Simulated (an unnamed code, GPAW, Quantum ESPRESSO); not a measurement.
# Monolayer Al2ZnS4: surface electronic structure, part 6 of 8

Aim: the bands that angle-resolved photoemission would see on monolayer Al2ZnS4, and the vacuum level.

unnamed code, Quantum ESPRESSO 7.5 and GPAW 26.7.0; DFT, LDA, plane-wave PAW, default files, scalar-relativistic (the session's first sound run).

So far, work function, upper face (eV): step 3 (relaxing the atoms, LDA) 6.96; step 4 (layer-resolved bands, DOS and potential, LDA) 6.96; step 5 (with PBEsol) 6.76; step 7 (Quantum ESPRESSO: planar potential) 6.96.

### 8. Projected DOS and spectra

Level of this step: DFT, LDA, plane waves, ultrasoft GBRV pseudopotentials, scalar-relativistic (Quantum ESPRESSO).

projwfc.x splits the states by atom and shell, which the spectra need, since each shell has its own cross section.

File projwfc.in:

```
&projwfc
  prefix = 'pes'
  outdir = './tmp'
  filpdos = 'pes'
  ngauss = 0
  degauss = 0.01102
  DeltaE = 0.05
  Emin = -29.47
  Emax = 12.53
/
```

The run is started by

```bash
OMP_NUM_THREADS=1 mpirun -n 8 projwfc.x -in projwfc.in > projwfc.out
```

The log of the run:

```text
[banner, memory and clock lines left out]
Program PROJWFC v.7.5 starts

          URL

     ./tmp/pes.save/

     IMPORTANT: XC functional enforced from input :
     Exchange-correlation= PZ
                           (   1   1   0   0   0   0   0)
     Any further DFT definition will be discarded
     Please, verify this is what you really want

     negative rho (up, down):  4.270E-04 0.000E+00

     Adding external electric field

     Computed dipole along edir(3) :
        Dipole               -0.4034 Ry au,         -1.0255 Debye
        Dipole field         -0.0027 Ry au,

        Potential amp.        0.2314 Ry
        Total length         43.5605 bohr

     Gaussian broadening (read from input): ngauss,degauss=   0    0.011020

     Calling projwave ....
     one sub-group per band group will be used

     linear algebra parallelized on   4 procs

  Problem Sizes
  natomwfc =           37
  nx       =           19
  nbnd     =           34
  nkstot   =           74
  npwx     =         1061
  nkb      =          108

     Atomic states used for projection
     (read from pseudopotential files):

     state #   1: atom   1 (S  ), wfc  1 (l=0 m= 1)
     state #   2: atom   1 (S  ), wfc  2 (l=1 m= 1)
     state #   3: atom   1 (S  ), wfc  2 (l=1 m= 2)
     state #   4: atom   1 (S  ), wfc  2 (l=1 m= 3)
     state #   5: atom   2 (Zn ), wfc  1 (l=0 m= 1)
     state #   6: atom   2 (Zn ), wfc  2 (l=1 m= 1)
     state #   7: atom   2 (Zn ), wfc  2 (l=1 m= 2)
     state #   8: atom   2 (Zn ), wfc  2 (l=1 m= 3)
     state #   9: atom   2 (Zn ), wfc  3 (l=2 m= 1)
     state #  10: atom   2 (Zn ), wfc  3 (l=2 m= 2)
     state #  11: atom   2 (Zn ), wfc  3 (l=2 m= 3)
     state #  12: atom   2 (Zn ), wfc  3 (l=2 m= 4)
     state #  13: atom   2 (Zn ), wfc  3 (l=2 m= 5)
     state #  14: atom   2 (Zn ), wfc  4 (l=0 m= 1)
     state #  15: atom   2 (Zn ), wfc  5 (l=1 m= 1)
     state #  16: atom   2 (Zn ), wfc  5 (l=1 m= 2)
     state #  17: atom   2 (Zn ), wfc  5 (l=1 m= 3)
     state #  18: atom   3 (S  ), wfc  1 (l=0 m= 1)
     state #  19: atom   3 (S  ), wfc  2 (l=1 m= 1)
     state #  20: atom   3 (S  ), wfc  2 (l=1 m= 2)
     state #  21: atom   3 (S  ), wfc  2 (l=1 m= 3)
     state #  22: atom   4 (Al ), wfc  1 (l=0 m= 1)
     state #  23: atom   4 (Al ), wfc  2 (l=1 m= 1)
     state #  24: atom   4 (Al ), wfc  2 (l=1 m= 2)
     state #  25: atom   4 (Al ), wfc  2 (l=1 m= 3)
     state #  26: atom   5 (S  ), wfc  1 (l=0 m= 1)
     state #  27: atom   5 (S  ), wfc  2 (l=1 m= 1)
     state #  28: atom   5 (S  ), wfc  2 (l=1 m= 2)
     state #  29: atom   5 (S  ), wfc  2 (l=1 m= 3)
     state #  30: atom   6 (Al ), wfc  1 (l=0 m= 1)
     state #  31: atom   6 (Al ), wfc  2 (l=1 m= 1)
     state #  32: atom   6 (Al ), wfc  2 (l=1 m= 2)
     state #  33: atom   6 (Al ), wfc  2 (l=1 m= 3)
     state #  34: atom   7 (S  ), wfc  1 (l=0 m= 1)
     state #  35: atom   7 (S  ), wfc  2 (l=1 m= 1)
     state #  36: atom   7 (S  ), wfc  2 (l=1 m= 2)
     state #  37: atom   7 (S  ), wfc  2 (l=1 m= 3)

 k =   0.0000000000  0.0000000000  0.0000000000
==== e(   1) =  -123.60618 eV ====
     psi = 0.996*[#   5]+0.001*[#   1]
    |psi|^2 = 1.000
==== e(   2) =   -78.24751 eV ====
     psi = 0.999*[#   6]
    |psi|^2 = 1.000
==== e(   3) =   -78.22951 eV ====
     psi = 0.954*[#   7]+0.045*[#   8]
    |psi|^2 = 1.000
==== e(   4) =   -78.22951 eV ====
     psi = 0.954*[#   8]+0.045*[#   7]
    |psi|^2 = 1.000
==== e(   5) =   -15.37003 eV ====
     psi = 0.508*[#  34]+0.261*[#  30]+0.114*[#  26]+0.045*[#  22]+0.022*[#  18]
          +0.017*[#  23]+0.010*[#  35]+0.009*[#  31]+0.005*[#  15]+0.003*[#  19]
          +0.002*[#  27]+0.001*[#  14]
    |psi|^2 = 0.997
==== e(   6) =   -14.70465 eV ====
     psi = 0.265*[#  26]+0.205*[#  18]+0.190*[#  22]+0.138*[#  34]+0.121*[#  31]
          +0.031*[#  15]+0.014*[#  19]+0.013*[#  27]+0.010*[#  30]+0.008*[#  14]
          +0.001*[#   1]+0.001*[#  35]
    |psi|^2 = 0.997
==== e(   7) =   -13.09255 eV ====
     psi = 0.374*[#  18]+0.254*[#  26]+0.188*[#  23]+0.055*[#  31]+0.027*[#  14]
          +0.026*[#  15]+0.020*[#  34]+0.018*[#  22]+0.017*[#   1]+0.013*[#  27]
          +0.003*[#  30]
    |psi|^2 = 0.997
==== e(   8) =   -11.91740 eV ====
     psi = 0.626*[#   1]+0.256*[#  14]+0.042*[#  15]+0.026*[#   9]+0.019*[#  18]
          +0.007*[#   2]+0.006*[#  26]+0.006*[#  19]+0.002*[#  22]+0.002*[#  27]
          +0.002*[#  31]+0.001*[#   5]
    |psi|^2 = 0.996
==== e(   9) =    -7.01128 eV ====
     psi = 0.378*[#  27]+0.116*[#  19]+0.108*[#  35]+0.092*[#  30]+0.090*[#  31]
          +0.065*[#  22]+0.040*[#   9]+0.037*[#  18]+0.031*[#  34]+0.019*[#  23]
          +0.009*[#  15]+0.005*[#  14]+0.002*[#   1]+0.001*[#  26]
    |psi|^2 = 0.993
==== e(  10) =    -6.07287 eV ====
     psi = 0.410*[#  13]+0.407*[#  12]+0.047*[#   3]+0.047*[#   4]+0.043*[#  10]
          +0.043*[#  11]+0.001*[#  16]+0.001*[#  17]
    |psi|^2 = 0.999
==== e(  11) =    -6.07287 eV ====
     psi = 0.410*[#  12]+0.407*[#  13]+0.047*[#   4]+0.047*[#   3]+0.043*[#  11]
          +0.043*[#  10]+0.001*[#  16]+0.001*[#  17]
    |psi|^2 = 0.999
==== e(  12) =    -5.57010 eV ====
     psi = 0.798*[#   9]+0.060*[#  35]+0.041*[#  19]+0.016*[#  14]+0.015*[#  30]
          +0.013*[#  26]+0.013*[#  31]+0.012*[#  27]+0.012*[#   2]+0.007*[#   1]
          +0.005*[#  34]+0.002*[#  18]+0.002*[#  23]+0.001*[#  15]
    |psi|^2 = 0.999
==== e(  13) =    -5.44784 eV ====
     psi = 0.552*[#  10]+0.348*[#  11]+0.058*[#  13]+0.037*[#  12]+0.003*[#  20]
          +0.002*[#  21]
    |psi|^2 = 0.999
==== e(  14) =    -5.44784 eV ====
     psi = 0.552*[#  11]+0.348*[#  10]+0.058*[#  12]+0.037*[#  13]+0.003*[#  21]
          +0.002*[#  20]
    |psi|^2 = 0.999
==== e(  15) =    -4.52276 eV ====
     psi = 0.435*[#  35]+0.169*[#  19]+0.084*[#   9]+0.058*[#  26]+0.052*[#  27]
          +0.045*[#  15]+0.037*[#   2]+0.026*[#  22]+0.020*[#  31]+0.019*[#  30]
          +0.017*[#   1]+0.009*[#  34]+0.007*[#  14]+0.007*[#  18]+0.005*[#  23]

    |psi|^2 = 0.990
==== e(  16) =    -3.79469 eV ====
     psi = 0.800*[#  36]+0.080*[#  37]+0.079*[#  32]+0.013*[#  28]+0.008*[#  33]
          +0.001*[#  29]
    |psi|^2 = 0.982
[...]
psi = 0.800*[#  37]+0.080*[#  36]+0.079*[#  33]+0.013*[#  29]+0.008*[#  32]
          +0.001*[#  28]
[...]
psi = 0.233*[#  19]+0.223*[#  27]+0.198*[#  35]+0.130*[#   2]+0.102*[#  15]
          +0.040*[#  14]+0.021*[#   1]+0.021*[#  18]+0.009*[#  30]+0.003*[#  26]
          +0.002*[#  23]+0.001*[#   9]+0.001*[#  34]
[...]
psi = 0.419*[#  29]+0.223*[#  21]+0.201*[#  28]+0.107*[#  20]+0.012*[#  37]
[...]
+0.004*[#   3]+0.004*[#  16]+0.001*[#  10]
[...]
+0.005*[#  22]+0.003*[#  29]+0.001*[#  27]
[...]
+0.002*[#  24]
[...]
psi = 0.623*[#  32]+0.138*[#  24]+0.087*[#  36]+0.020*[#  20]
[...]
k =   0.0000000000  0.2886751346  0.0000000000
[...]
psi = 0.988*[#   5]+0.006*[#  17]+0.003*[#   4]
[...]
psi = 0.999*[#   6]
[...]
psi = 0.999*[#   8]
[...]
psi = 0.998*[#   7]+0.001*[#   3]
[...]
+0.005*[#  14]+0.003*[#  15]+0.001*[#  26]
[...]
+0.006*[#  17]+0.002*[#  21]+0.001*[#   2]
[...]
psi = 0.741*[#  13]+0.174*[#  10]+0.079*[#   3]+0.004*[#  16]
[...]
psi = 0.803*[#  10]+0.190*[#  13]+0.006*[#  20]
[...]
+0.003*[#  17]+0.002*[#  37]+0.001*[#  14]
[...]
k =   0.0000000000  0.3849001795  0.0000000000
[...]
psi = 0.989*[#   5]+0.005*[#   4]+0.004*[#  17]
[...]
psi = 0.999*[#   6]
[...]
psi = 0.999*[#   8]
[...]
psi = 0.998*[#   7]+0.001*[#   3]
[...]
psi = 0.664*[#  13]+0.260*[#  10]+0.069*[#   3]+0.004*[#  16]
[...]
psi = 0.711*[#  10]+0.280*[#  13]+0.006*[#  20]
[...]
k =   0.0000000000  0.4811252243  0.0000000000
[...]
psi = 0.991*[#   5]+0.006*[#   4]+0.001*[#  17]
[...]
psi = 0.999*[#   6]
[...]
psi = 0.999*[#   8]
[...]
psi = 0.998*[#   7]+0.001*[#   3]
[...]
psi = 0.612*[#  10]+0.379*[#  13]+0.006*[#  20]
[...]
k =   0.0000000000 -0.5773502692  0.0000000000
[...]
psi = 0.992*[#   5]+0.006*[#   4]
[...]
psi = 0.999*[#   6]
[...]
psi = 0.999*[#   8]
[...]
psi = 0.998*[#   7]+0.001*[#   3]
[...]
psi = 0.568*[#  10]+0.424*[#  13]+0.006*[#  20]
[...]
k =   0.0833333333  0.0481125224  0.0000000000
[...]
psi = 0.994*[#   5]+0.002*[#  16]
[...]
psi = 0.999*[#   6]
[...]
psi = 0.752*[#   7]+0.247*[#   8]
[...]
psi = 0.752*[#   8]+0.247*[#   7]
[...]
k =   0.0833333333  0.1443375673  0.0000000000
[...]
psi = 0.991*[#   5]+0.004*[#  17]+0.001*[#  16]+0.001*[#   4]
[...]
psi = 0.999*[#   6]
[...]
psi = 0.748*[#   8]+0.251*[#   7]
[...]
psi = 0.747*[#   7]+0.251*[#   8]
[...]
k =   0.0833333333  0.2405626122  0.0000000000
[...]
psi = 0.989*[#   5]+0.006*[#  17]+0.002*[#   4]
[...]
psi = 0.999*[#   6]
[...]
psi = 0.899*[#   8]+0.100*[#   7]
[...]
psi = 0.899*[#   7]+0.100*[#   8]
[...]
+0.002*[#  34]+0.002*[#  17]+0.001*[#  14]
[...]
+0.002*[#  30]+0.001*[#  22]+0.001*[#  35]
[...]
+0.022*[
[... cut ...]
[...]
+0.001*[#  33]
[...]
+0.001*[#  25]
[...]
+0.006*[#  20]+0.004*[#  28]+0.002*[#   4]+0.001*[#  19]
[...]
+0.004*[#  19]+0.002*[#   4]
[...]
+0.002*[#   5]+0.001*[#  13]
[...]
+0.002*[#  13]+0.002*[#  26]+0.001*[#  37]+0.001*[#  12]
[...]
+0.002*[#  22]+0.001*[#   4]+0.001*[#  17]
[...]
k =  -0.5000000000 -0.2886751347  0.0000000000
[...]
psi = 0.992*[#   5]+0.005*[#   3]+0.002*[#   4]
[...]
psi = 0.999*[#   6]
[...]
psi = 0.749*[#   7]+0.250*[#   8]
[...]
psi = 0.749*[#   8]+0.249*[#   7]+0.001*[#   4]
[...]
+0.001*[#  27]+0.001*[#  31]
[...]
+0.002*[#  34]+0.001*[#   1]
[...]
+0.003*[#   2]+0.003*[#  18]+0.002*[#   3]
[...]
+0.002*[#  35]+0.001*[#  34]+0.001*[#  25]
[...]
+0.001*[#  26]
[...]
+0.001*[#  22]+0.001*[#  29]
[...]
+0.014*[#   3]+0.003*[#  17]+0.001*[#  21]
[...]
+0.002*[#  20]+0.002*[#  36]+0.002*[#  19]+0.001*[#  25]
[...]
+0.002*[#  20]
[...]
+0.002*[#  24]+0.001*[#   5]+0.001*[#  18]+0.001*[#  26]
[...]
+0.001*[#  25]+0.001*[#  15]
[...]
+0.001*[#  10]+0.001*[#  17]
[...]
+0.002*[#  13]+0.001*[#  17]+0.001*[#  29]
[...]
+0.001*[#  20]+0.001*[#  33]
[...]
+0.005*[#  20]+0.003*[#  25]+0.002*[#  28]+0.001*[#  24]
[...]
+0.001*[#  12]+0.001*[#   4]+0.001*[#  25]+0.001*[#  30]
[...]
+0.003*[#  19]+0.003*[#  24]+0.002*[#  36]+0.002*[#  29]
[...]
psi = 0.250*[#  22]+0.146*[#  30]+0.066*[#  28]+0.062*[#  20]+0.046*[#  36]
[...]
+0.002*[#  17]
[...]
psi = 0.183*[#  30]+0.120*[#  31]+0.061*[#  27]+0.058*[#  26]+0.055*[#  36]
[...]
psi = 0.103*[#  15]+0.082*[#  24]+0.072*[#  18]+0.067*[#  23]+0.050*[#  14]
[...]
+0.001*[#  29]
[...]
psi = 0.265*[#  23]+0.078*[#  31]+0.060*[#  14]+0.054*[#  27]+0.039*[#  16]
[...]
+0.002*[#   2]+0.002*[#  33]+0.002*[#  26]+0.001*[#  13]
    |psi|^2 = 0.670
==== e(  31) =     4.63074 eV ====
     psi = 0.331*[#  33]+0.130*[#  25]+0.110*[#  32]+0.083*[#  37]+0.043*[#  24]
[...]
|psi|^2 = 0.786
==== e(  32) =     5.00378 eV ====
     psi = 0.183*[#  16]+0.118*[#   1]+0.072*[#  15]+0.064*[#  14]+0.061*[#  17]
[...]
+0.009*[#  27]+0.006*[#  18]+0.004*[#  13]+0.004*[#  22]+0.004*[#  30]
          +0.004*[#  36]+0.003*[#   3]+0.003*[#  19]+0.001*[#  12]+0.002*[#  28]
          +0.001*[#  37]
    |psi|^2 = 0.643
==== e(  33) =     5.58862 eV ====
     psi = 0.192*[#  14]+0.063*[#  31]+0.059*[#  32]+0.053*[#  15]+0.047*[#  19]
          +0.047*[#   3]+0.021*[#  35]+0.020*[#  33]+0.018*[#  28]+0.017*[#  36]
          +0.016*[#   4]+0.013*[#  22]+0.013*[#  20]+0.011*[#   1]+0.011*[#  26]
          +0.009*[#  34]+0.007*[#  18]+0.006*[#  27]+0.006*[#  29]+0.006*[#  37]
          +0.005*[#  16]+0.004*[#  21]+0.004*[#   2]+0.002*[#   5]+0.002*[#  17]
          +0.001*[#  24]
    |psi|^2 = 0.656
==== e(  34) =     6.34615 eV ====
     psi = 0.290*[#  15]+0.040*[#  20]+0.031*[#  22]+0.027*[#  23]+0.023*[#  19]
          +0.022*[#  31]+0.013*[#  21]+0.012*[#   1]+0.012*[#  16]+0.010*[#  18]
          +0.007*[#  26]+0.005*[#   2]+0.004*[#  17]+0.003*[#  14]+0.002*[#  24]
          +0.002*[#  36]+0.002*[#  28]+0.001*[#  27]
    |psi|^2 = 0.508

 k =  -0.5000000000 -0.1924500898  0.0000000000
==== e(   1) =  -123.60618 eV ====
     psi = 0.991*[#   5]+0.005*[#   3]+0.002*[#   4]
    |psi|^2 = 1.000
==== e(   2) =   -78.24749 eV ====
     psi = 0.999*[#   6]
    |psi|^2 = 1.000
==== e(   3) =   -78.22970 eV ====
     psi = 0.771*[#   7]+0.228*[#   8]
    |psi|^2 = 1.000
==== e(   4) =   -78.22955 eV ====
     psi = 0.771*[#   8]+0.227*[#   7]+0.001*[#   4]
    |psi|^2
```

Hardware: 8 MPI ranks of Arm Neoverse N1, shared host.

This step gave:

```
share of occupied states in no projected shell : 0.0068 of the occupied states in the window
DOS at the Fermi level                         : 0.9386 states/eV/cell
```

Maxima picked by a test of local sharpness, so broad peaks and shoulders can be missing; peaks within 0.45 eV of a curve's cut are left out. Valence peaks, by row, the first 40 of 54 rows:

```csv
photon energy (eV),binding energy (eV),height (% of the maximum within 13 eV),main shell,its share (%)
21.2,8.296,12.8,S 3p,92.44
21.2,7.446,30.53,S 3p,92.31
21.2,6.396,75.81,S 3p,55.97
21.2,6.046,73.02,Zn 3d,60.45
21.2,4.946,47.3,S 3p,95.32
21.2,4.396,53.78,S 3p,97.59
21.2,3.296,44.16,S 3p,98.37
21.2,2.596,79.46,S 3p,97.82
21.2,1.696,20.75,S 3p,95.79
21.2,0.5457,100,S 3p,98.47
60,13.3,6.307,S 3s,91.11
60,11.65,9.803,S 3s,81.28
60,6.046,100,Zn 3d,97.74
60,4.396,5.693,S 3p,60.13
60,2.596,7.853,S 3p,78.15
60,0.5457,13.4,S 3p,83.64
1487,14.75,16.65,S 3s,95.36
1487,14.1,12.96,S 3s,96.66
1487,13.3,31.12,S 3s,96.72
1487,11.65,23.09,S 3s,88.75
1487,7.446,8.366,S 3p,38.66
1487,6.046,100,Zn 3d,95.05
1487,4.996,11.33,S 3p,44.84
1487,4.396,10.01,S 3p,60.07
1487,2.596,10.42,S 3p,76.82
1487,0.5957,11.92,S 3p,71.56
8048,14.75,95.79,S 3s,97.19
8048,14.1,70.09,S 3s,98.14
8048,13.3,159.9,S 3s,97.59
8048,11.65,100,S 3s,94.83
8048,8.246,10.07,Al 3s,62.98
8048,7.446,22.59,Al 3s,47.03
8048,6.396,37.22,Zn 3d,62.99
8048,5.996,43.46,Zn 3d,71.67
8048,4.996,20.26,S 3s,34.19
8048,4.396,21.27,Zn 4s,43.16
8048,3.646,13.74,S 3s,35.69
8048,3.396,14.02,S 3s,36.11
8048,2.596,11.22,S 3p,58.37
8048,0.5957,15.05,S 3p,42.24
```

Spectra as before, but with a recipe of its own (widths, and in some runs the light), which changes peak heights and what is resolved: Gaussian 0.1 eV, Lorentzian 0.05 eV plus 0 times the binding energy, linear light, analyser at 30°, emission 30° from the normal, Fermi edge at 77 K; some photon energies differ too.

[end of part 6 of 8]

[Logs are printed without paths, hosts, clocks, repeated set-up lines and the standing remarks that a program may print on its own settings, such as how far it seeks lower states.]

[Hosts, paths, dates, database ids (printed as entryN), source tags and the programs' standing remarks are cut or masked in the printed files.]

[Maps of the electrostatic potential energy from the unnamed code leave out the sawtooth potential of an applied field or a dipole correction, so their vacuum need not be flat; work functions include it.]
